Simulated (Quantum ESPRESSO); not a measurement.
# The valence band of BaZrO3 as photoemission sees it, part 2 of 2

Wanted: projected DOS of BaZrO3, weighted into photoemission and X-ray emission spectra, at several levels of theory.

Quantum ESPRESSO 7.5; DFT, PBE, plane waves, ultrasoft GBRV pseudopotentials, scalar-relativistic (the session's first sound run).

So far. Step 6 (With spin–orbit coupling: self-consistent run): The run ends at a pressure of 4.29 GPa. Step 10 (With PBEsol: self-consistent run): At this level the gap is 3.15 eV on the k-mesh of the self-consistent run, which can miss the band edges.

## (11) With PBEsol: levels for the DOS

nscf.in

```
&control
  calculation = 'nscf'
  prefix = 'pes'
  outdir = './tmp'
  pseudo_dir = './pp'
  verbosity = 'high'
/
&system
  ibrav = 0
  nat = 5
  ntyp = 3
  ecutwfc = 40.0
  ecutrho = 200.0
  occupations = 'smearing'
  nbnd = 34
  smearing = 'fd'
  degauss = 0.00147
/
&electrons
  conv_thr = 3e-08
  mixing_beta = 0.5
  electron_maxstep = 120
  diago_full_acc = .true.
/
ATOMIC_SPECIES
Ba 137.3270 ba_pbesol_v1.uspp.F.UPF
Zr 91.2240 zr_pbesol_v1.uspp.F.UPF
O 15.9990 o_pbesol_v1.2.uspp.F.UPF
CELL_PARAMETERS angstrom
 4.191340000 0.000000000 0.000000000
 0.000000000 4.191340000 0.000000000
 0.000000000 0.000000000 4.191340000
ATOMIC_POSITIONS crystal
Ba 0.000000000 0.000000000 0.000000000
Zr 0.500000000 0.500000000 0.500000000
O 0.500000000 0.500000000 0.000000000
O 0.500000000 0.000000000 0.500000000
O 0.000000000 0.500000000 0.500000000
K_POINTS automatic
10 10 10 0 0 0
```

On the command line:

```sh
> OMP_NUM_THREADS=1 mpirun -n 4 pw.x -nk 4 -in nscf.in > nscf.out
```

The job ended after 12 s (4 MPI ranks of Intel Xeon at 2.80GHz (Skylake/Cascade Lake), shared host; 46 s of CPU time).

## (12) Projected DOS and spectra

projwfc.in

```
&projwfc
  prefix = 'pes'
  outdir = './tmp'
  filpdos = 'pes'
  ngauss = 0
  degauss = 0.00735
  DeltaE = 0.05
  Emin = -19.77
  Emax = 22.23
/
```

On the command line:

```sh
> OMP_NUM_THREADS=1 mpirun -n 4 projwfc.x -nk 4 -in projwfc.in > projwfc.out
```

Run time: 2.3 s. Hardware: 4 MPI ranks.

This step gave:

```yaml
gap_from_the_dos_mesh: 3.152 eV
share_of_occupied_states_in_no_projected_shell: 0.0026 of the occupied states in the window
```

The two runs compared:

```csv
quantity,this run,base run,difference
gap from the DOS mesh (eV),3.152,3.235,-0.0830
```

The two runs differ clearly in the gap from the DOS mesh: 3.15 eV against 3.23 eV.

## (13) With PBEsol: bands

bands.in

```
&control
  calculation = 'bands'
  prefix = 'pes'
  outdir = './tmp'
  pseudo_dir = './pp'
  verbosity = 'high'
/
&system
  ibrav = 0
  nat = 5
  ntyp = 3
  ecutwfc = 40.0
  ecutrho = 200.0
  occupations = 'smearing'
  nbnd = 34
  smearing = 'fd'
  degauss = 0.00147
/
&electrons
  conv_thr = 3e-08
  mixing_beta = 0.5
  electron_maxstep = 120
  diago_full_acc = .true.
/
ATOMIC_SPECIES
Ba 137.3270 ba_pbesol_v1.uspp.F.UPF
Zr 91.2240 zr_pbesol_v1.uspp.F.UPF
O 15.9990 o_pbesol_v1.2.uspp.F.UPF
CELL_PARAMETERS angstrom
 4.191340000 0.000000000 0.000000000
 0.000000000 4.191340000 0.000000000
 0.000000000 0.000000000 4.191340000
ATOMIC_POSITIONS crystal
Ba 0.000000000 0.000000000 0.000000000
Zr 0.500000000 0.500000000 0.500000000
O 0.500000000 0.500000000 0.000000000
O 0.500000000 0.000000000 0.500000000
O 0.000000000 0.500000000 0.500000000
K_POINTS crystal
92
 0.00000000 0.00000000 0.00000000 1
 0.00000000 0.03333333 0.00000000 1
 0.00000000 0.06666667 0.00000000 1
 0.00000000 0.10000000 0.00000000 1
 0.00000000 0.13333333 0.00000000 1
 0.00000000 0.16666667 0.00000000 1
 ! [... 84 more points ...]
 0.50000000 0.50000000 0.03333333 1
 0.50000000 0.50000000 0.00000000 1
```

On the command line:

```sh
> OMP_NUM_THREADS=1 mpirun -n 4 pw.x -nk 4 -in bands.in > bands.out
```

Elapsed: 18 s, on 4 MPI ranks.

Numbers from this step:

```yaml
gap_on_the_path: 3.152 eV
least_direct_gap_on_the_path: 3.356 eV
valence_top_on_path: 5.00e-4 eV
```

Electronic bands along the path, in eV, zero at the valence-band maximum; v1 is the highest filled band, c1 the lowest empty one:

```csv
point,v4,v3,v2,v1,c1,c2,c3,c4
Γ,-1.01,-0.20,-0.20,-0.20,3.15,3.15,3.15,4.63
0.47 of the way,-1.34,-1.21,-0.34,-0.34,3.31,4.24,4.24,5.40
X,-1.75,-1.69,-0.43,-0.43,3.54,5.69,5.69,6.44
0.53 of the way,-1.27,-1.10,-0.68,-0.40,4.72,5.67,5.90,7.11
M,-0.92,-0.92,-0.78,-0.06,5.68,5.68,6.47,6.53
0.53 of the way,-1.37,-0.99,-0.55,-0.53,4.30,4.39,4.64,6.21
Γ,-1.01,-0.20,-0.20,-0.20,3.15,3.15,3.15,4.63
0.47 of the way,-1.91,-0.72,-0.72,-0.58,4.79,4.79,5.05,6.79
R,-2.53,0.00,0.00,0.00,5.99,5.99,5.99,6.99
0.53 of the way,-1.87,-0.88,-0.60,-0.50,5.09,5.86,5.96,7.32
X,-1.75,-1.69,-0.43,-0.43,3.54,5.69,5.69,6.44
jump to R,-2.53,0.00,0.00,0.00,5.99,5.99,5.99,6.99
0.47 of the way,-2.47,-0.44,-0.44,-0.03,6.02,6.02,6.26,6.80
M,-0.92,-0.92,-0.78,-0.06,5.68,5.68,6.47,6.53
```

Side by side:

```csv
quantity,this run,base run,difference
gap on the path (eV),3.1523,3.2349,-0.0826
least direct gap on the path (eV),3.3559,3.4413,-0.0854
```

One result that differs is the gap on the path, 3.15 eV against 3.23 eV.

At this level the gap is 3.15 eV on the path.

## (14) A coarser DOS mesh: self-consistent run

This step: DFT, PBE, plane waves, ultrasoft GBRV pseudopotentials, scalar-relativistic (Quantum ESPRESSO 7.5).

A coarser mesh is cheaper; this run shows what it does to the DOS.

scf.in

```
&control
  calculation = 'scf'
  prefix = 'pes'
  outdir = './tmp'
  pseudo_dir = './pp'
  tprnfor = .true.
  tstress = .true.
/
&system
  ibrav = 0
  nat = 5
  ntyp = 3
  ecutwfc = 40.0
  ecutrho = 200.0
  occupations = 'smearing'
  nbnd = 34
  smearing = 'fd'
  degauss = 0.00147
/
&electrons
  conv_thr = 3e-08
  mixing_beta = 0.5
  electron_maxstep = 120
/
ATOMIC_SPECIES
Ba 137.3270 ba_pbe_v1.uspp.F.UPF
Zr 91.2240 zr_pbe_v1.uspp.F.UPF
O 15.9990 o_pbe_v1.2.uspp.F.UPF
CELL_PARAMETERS angstrom
 4.191340000 0.000000000 0.000000000
 0.000000000 4.191340000 0.000000000
 0.000000000 0.000000000 4.191340000
ATOMIC_POSITIONS crystal
Ba 0.000000000 0.000000000 0.000000000
Zr 0.500000000 0.500000000 0.500000000
O 0.500000000 0.500000000 0.000000000
O 0.500000000 0.000000000 0.500000000
O 0.000000000 0.500000000 0.500000000
K_POINTS automatic
6 6 6 0 0 0
```

On the command line:

```sh
> OMP_NUM_THREADS=1 mpirun -n 4 pw.x -nk 4 -in scf.in > scf.out
```

It took 8.3 s on 4 MPI ranks; 33 s of CPU time.

This step gave:

- free energy: -3634.0590 eV
- Fermi energy: 10.47 eV
- pressure: 4.554 GPa
- gap on the k-mesh: 3.236 eV

The run ends at a pressure of 4.55 GPa.

## (15) A coarser DOS mesh: levels for the DOS

nscf.in: that of step 11 with these lines changed.

```diff
@@ -25,5 +25,5 @@
 ATOMIC_SPECIES
-Ba 137.3270 ba_pbesol_v1.uspp.F.UPF
-Zr 91.2240 zr_pbesol_v1.uspp.F.UPF
-O 15.9990 o_pbesol_v1.2.uspp.F.UPF
+Ba 137.3270 ba_pbe_v1.uspp.F.UPF
+Zr 91.2240 zr_pbe_v1.uspp.F.UPF
+O 15.9990 o_pbe_v1.2.uspp.F.UPF
 CELL_PARAMETERS angstrom
@@ -39,2 +39,2 @@
 K_POINTS automatic
-10 10 10 0 0 0
+6 6 6 0 0 0
```

On the command line:

```sh
> OMP_NUM_THREADS=1 mpirun -n 4 pw.x -nk 4 -in nscf.in > nscf.out
```

The job ended after 5.4 s (4 MPI ranks).

Numbers from this step:

```
Fermi energy : 12.16 eV
```

## (16) Projected DOS and spectra

projwfc.in

```
&projwfc
  prefix = 'pes'
  outdir = './tmp'
  filpdos = 'pes'
  ngauss = 0
  degauss = 0.02205
  DeltaE = 0.05
  Emin = -17.84
  Emax = 24.16
/
```

On the command line:

```sh
> OMP_NUM_THREADS=1 mpirun -n 4 projwfc.x -nk 4 -in projwfc.in > projwfc.out
```

Wall time 2 s (4 MPI ranks).

This step gave:

```
gap from the DOS mesh : 3.235 eV
```

Simulated valence spectra by photon energy, shown to 13 eV, since a deeper line would dwarf them at some energies; the 100 % can be that line's tail at the edge; this run's widths, added to any smearing of the DOS itself: Gaussian 0.3 eV, Lorentzian 0.05 eV. Table of intensity by binding energy, zero at the valence-band maximum; values in % of the maximum within 13 eV:

```csv
binding energy (eV),21.2 eV,150 eV,1486.7 eV,5950 eV
-1.0,0.505,0.492,0.0450,0.0136
-0.5,1.89,1.91,0.126,0.0261
0.0,27.5,28.3,1.58,0.238
0.5,83.9,85.2,5.26,0.892
1.0,85.1,85.2,5.98,1.17
1.5,73.0,67.7,6.21,1.34
2.0,97.7,80.3,9.87,2.06
2.5,79.5,60.5,8.87,1.89
3.0,80.0,60.7,9.10,2.03
3.5,51.9,37.4,6.07,1.32
4.0,15.6,11.0,1.84,0.393
4.5,1.01,0.771,0.137,0.0449
5.0,0.397,0.331,0.0701,0.0342
5.5,0.251,0.224,0.0593,0.0357
6.0,0.178,0.171,0.0584,0.0408
6.5,0.134,0.142,0.0637,0.0494
7.0,0.105,0.127,0.0752,0.0629
7.5,0.0850,0.124,0.0959,0.0849
8.0,0.0703,0.133,0.134,0.124
8.5,0.0592,0.164,0.211,0.201
9.0,0.0506,0.261,0.416,0.406
9.5,-,1.31,2.57,2.57
10.0,-,25.2,51.4,51.5
10.5,-,42.9,85.6,85.5
11.0,-,6.13,11.7,11.7
11.5,-,0.437,0.739,0.720
12.0,-,0.218,0.291,0.270
12.5,-,0.185,0.190,0.162
```

Maxima picked by a test of local sharpness, so broad peaks and shoulders can be missing; peaks within 0.45 eV of a curve's cut are left out. Valence peaks, by row:

```csv
photon energy (eV),binding energy (eV),height (% of the maximum within 13 eV),main shell,its share (%)
21.2,3.032,81.26,O 2p,61.05
21.2,2.132,100,O 2p,67.82
21.2,0.782,99.14,O 2p,93.33
150,25.28,102,Zr 4p,79.71
150,15.43,80.33,O 2s,96.46
150,10.33,49.61,Ba 5p,83.61
150,3.032,61.53,O 2p,84.9
150,2.032,80.56,O 2p,90.63
150,0.732,100,O 2p,97.62
1487,25.28,210.1,Zr 4p,87.06
1487,15.43,33.33,O 2s,90.76
1487,10.33,100,Ba 5p,97.3
1487,3.082,9.252,Zr 4d,58.18
1487,2.182,10.59,Zr 4d,46.3
1487,0.782,6.634,O 2p,66.12
5950,25.23,158.9,Zr 4p,75.9
5950,15.43,12.43,O 2s,88.25
5950,10.33,100,Ba 5p,99.03
```

Spectra as before, but with a recipe of its own (widths, and in some runs the light), which changes peak heights and what is resolved: Gaussian 0.3 eV, Lorentzian 0.05 eV plus 0 times the binding energy, unpolarised light, analyser at 45°, Fermi edge at 300 K; some photon energies differ too.

## (17) Other settings: self-consistent run: degauss = 0.01029

This step: DFT, PBE, plane waves, ultrasoft GBRV pseudopotentials, scalar-relativistic; changed: degauss = 0.01029 (Quantum ESPRESSO 7.5).

Some settings are changed to see whether the read-outs move.

scf.in: that of step 14 with these lines changed.

```diff
@@ -17,3 +17,3 @@
   smearing = 'fd'
-  degauss = 0.00147
+  degauss = 0.01029
 /
```

On the command line:

```sh
> OMP_NUM_THREADS=1 mpirun -n 4 pw.x -nk 4 -in scf.in > scf.out
```

Run time: 8.1 s. Hardware: 4 MPI ranks; 32 s of CPU time.

This step gave:

- Fermi energy: 11.68 eV
- pressure: 4.555 GPa

Against step 2 (now smearing width 0.14 eV), the free energy stays within 0.05 meV an atom and the gap on the k-mesh stays at 3.24 eV.

## (18) Other settings: levels for the DOS: degauss = 0.01029

nscf.in: that of step 15 with these lines changed.

```diff
@@ -16,3 +16,3 @@
   smearing = 'fd'
-  degauss = 0.00147
+  degauss = 0.01029
 /
@@ -39,2 +39,2 @@
 K_POINTS automatic
-6 6 6 0 0 0
+10 10 10 0 0 0
```

On the command line:

```sh
> OMP_NUM_THREADS=1 mpirun -n 4 pw.x -nk 4 -in nscf.in > nscf.out
```

Elapsed: 12 s, on 4 MPI ranks; 46 s of CPU time.

This step gave:

```
Fermi energy : 11.70 eV
```

## (19) Projected DOS and spectra: degauss = 0.01029

projwfc.in

```
&projwfc
  prefix = 'pes'
  outdir = './tmp'
  filpdos = 'pes'
  ngauss = 0
  degauss = 0.00735
  DeltaE = 0.05
  Emin = -18.3
  Emax = 23.7
/
```

On the command line:

```sh
> OMP_NUM_THREADS=1 mpirun -n 4 projwfc.x -nk 4 -in projwfc.in > projwfc.out
```

Run time: 2.4 s. Hardware: 4 MPI ranks; 9 s of CPU time.

This step gave:

```
share of occupied states in no projected shell : 0.0029 of the occupied states in the window
```

This run's widths, added to any smearing of the DOS itself: Gaussian 0.45 eV, Lorentzian 0.2 eV plus 0.08 an eV of depth. Table of intensity by binding energy, zero at the valence-band maximum; values in % of the maximum within 13 eV:

```csv
binding energy (eV),21.2 eV,100 eV,1486.7 eV,2150 eV,9251.7 eV
-1,2.99,2.86,0.987,0.781,0.483
0,32.4,32.9,4.32,2.77,0.894
1,90.0,88.6,13.0,8.35,2.41
2,95.7,75.2,20.0,13.2,3.47
3,64.3,45.1,15.6,10.4,3.29
4,20.7,13.8,6.03,4.27,1.82
5,3.33,2.67,2.37,2.03,1.52
6,1.47,1.48,2.58,2.38,2.04
7,0.854,1.21,3.65,3.48,3.18
8,0.564,1.36,6.49,6.32,6.01
9,0.402,2.44,17.1,16.9,16.6
10,-,9.18,80.2,80.2,80.1
11,-,6.50,51.8,51.5,51.1
12,-,2.76,13.8,13.3,12.3
13,-,3.23,9.01,8.04,6.24
14,-,6.79,12.6,10.3,6.04
15,-,20.8,32.4,25.1,11.8
16,-,25.1,39.1,30.0,13.8
17,-,9.79,16.7,13.2,6.75
18,-,3.73,8.10,6.71,4.07
19,-,2.06,6.30,5.47,3.78
20,-,1.49,6.59,5.91,4.42
21,-,1.35,8.41,7.70,6.01
22,-,1.57,12.7,11.8,9.41
23,-,2.38,23.0,21.4,17.4
24,-,4.80,50.8,47.5,39.0
25,-,9.33,103,95.9,77.2
26,-,7.02,77.9,72.4,56.4
27,-,3.09,33.5,31.1,24.2
```

Maxima picked by a test of local sharpness, so broad peaks and shoulders can be missing; peaks within 0.45 eV of a curve's cut are left out. Valence peaks, by row:

```csv
photon energy (eV),binding energy (eV),height (% of the maximum within 13 eV),main shell,its share (%)
21.2,2.142,99.15,O 2p,69.37
21.2,0.742,100,O 2p,92.54
100,25.24,9.696,Zr 4p,62.46
100,15.64,27.62,O 2s,97.29
100,10.34,11.42,Ba 5p,68.22
100,2.092,75.85,O 2p,97.44
100,0.742,100,O 2p,98.84
1487,25.24,107.3,Zr 4p,83.14
1487,15.64,42.49,O 2s,84.91
1487,10.34,100,Ba 5p,95.73
1487,2.192,21.59,Zr 4d,46.01
1487,0.792,13.62,O 2p,56.21
2150,25.24,100,Zr 4p,81.53
2150,15.64,32.62,O 2s,83.18
2150,10.34,100,Ba 5p,96.71
2150,2.192,14.28,Zr 4d,44.24
2150,0.842,8.622,O 2p,45.96
9252,25.24,79.71,Zr 4p,62.37
9252,15.64,14.81,O 2s,73.77
9252,10.34,100,Ba 5p,98.45
```

Spectra as before, but with a recipe of its own (widths, and in some runs the light), which changes peak heights and what is resolved: Gaussian 0.45 eV, Lorentzian 0.2 eV plus 0.08 times the binding energy, unpolarised light, analyser at 60°, Fermi edge at 300 K; some photon energies differ too.

The gap from the DOS mesh moves by 0.00 eV at most against the base run, so this change doesn't matter for them.

## (20) Other settings: self-consistent run

Against step 2, at the same geometry, the k-mesh and the solver change.

This step: DFT, PBE, plane waves, ultrasoft GBRV pseudopotentials, scalar-relativistic; changed: K_POINTS = [3, 3, 3], diagonalization = "ppcg" (Quantum ESPRESSO 7.5).

Other settings are tried.

scf.in: that of step 17 with these lines changed.

```diff
@@ -17,3 +17,3 @@
   smearing = 'fd'
-  degauss = 0.01029
+  degauss = 0.00147
 /
@@ -23,2 +23,3 @@
   electron_maxstep = 120
+  diagonalization = 'ppcg'
 /
@@ -39,2 +40,2 @@
 K_POINTS automatic
-6 6 6 0 0 0
+3 3 3 0 0 0
```

On the command line:

```sh
> OMP_NUM_THREADS=1 mpirun -n 4 pw.x -nk 2 -in scf.in > scf.out
```

Wall time 0.63 s (4 MPI ranks).

The input was rejected at the start.

## (21) Results

* least gap on the mesh and the path: 3.23 eV
* strongest listed peak within 13 eV of the zero, at 1486.7 eV: 10.3 eV binding, mostly Ba 5p
* strongest listed peak within 13 eV of the zero, at 21.2 eV: 2.2 eV binding, mostly O 2p
* Ba 5d centre of the filled part: -5.99 eV (1.0 states an atom)
* Zr 4d centre of the filled part: -5.28 eV (2.3 states an atom)
* PBE: gap 3.23 eV, highest Al Kα peak within 13 eV at 10.3 eV (Ba 5p)
* spin–orbit: gap 3.19 eV, highest Al Kα peak within 13 eV at 9.8 eV (Ba 5p)
* PBEsol: gap 3.15 eV, highest Al Kα peak within 13 eV at 10.3 eV (Ba 5p)
* coarse-dos: gap 3.23 eV on a coarse mesh, an upper bound, highest Al Kα peak within 13 eV at 10.3 eV (Ba 5p)
* other settings: gap 3.23 eV, highest Al Kα peak within 13 eV at 10.3 eV (Ba 5p)

BaZrO3 is an insulator or semiconductor at the base level (gap 3.23 eV), and its valence spectrum changes with photon energy as the shells' cross sections do. At 21.2 eV the valence spectrum has its highest listed peaks within 8.85 eV at 0.8 eV (O 2p), 2.2 eV (O 2p) and 3.4 eV (O 2p). At 1486.7 eV the valence spectrum has its highest listed peak within 13 eV at 10.3 eV (Ba 5p), and the deeper Zr 4p line at 25.3 eV is higher still (without the spin–orbit splitting that a measurement shows). The shell named is the one with most of the intensity, cross sections included, not always the one with most states there. In the main run, from 1486.7 eV towards hard X-rays the Ba 5s share grows by 15 points, as its cross section falls more slowly with photon energy than those of the shells it gains on. With spin-orbit coupling on, the gap moves from 3.23 to 3.19 eV. With spin-orbit coupling on, the gap on the path moves from 3.23 to 3.19 eV. With PBEsol, the gap moves from 3.23 to 3.15 eV. With PBEsol, the gap on the path moves from 3.23 to 3.15 eV. At 21.2 eV the area is led by O 2p (79 %), at 9251.7 eV by Ba 5p (36 %), a shell that the model's window at 21.2 eV leaves out. Kohn–Sham levels aren't quasiparticle energies, so peak positions are approximate. Each run has its own recipe for the spectra (widths, photon energies, in some runs the light), so peak heights and places can differ between runs for that reason too. Semilocal Kohn–Sham gaps are too small as a rule.

[Logs are printed without paths, hosts, clocks, repeated set-up lines and the standing remarks that a program may print on its own settings, such as how far it seeks lower states.]

[Hosts, paths, dates, database ids (printed as entryN), source tags and the programs' standing remarks are cut or masked in the printed files.]

[Maps of the electrostatic potential energy from the unnamed code leave out the sawtooth potential of an applied field or a dipole correction, so their vacuum need not be flat; work functions include it.]

[Peak lists hold at most the 14 tallest peaks of each spectrum; further lines can be left out.]
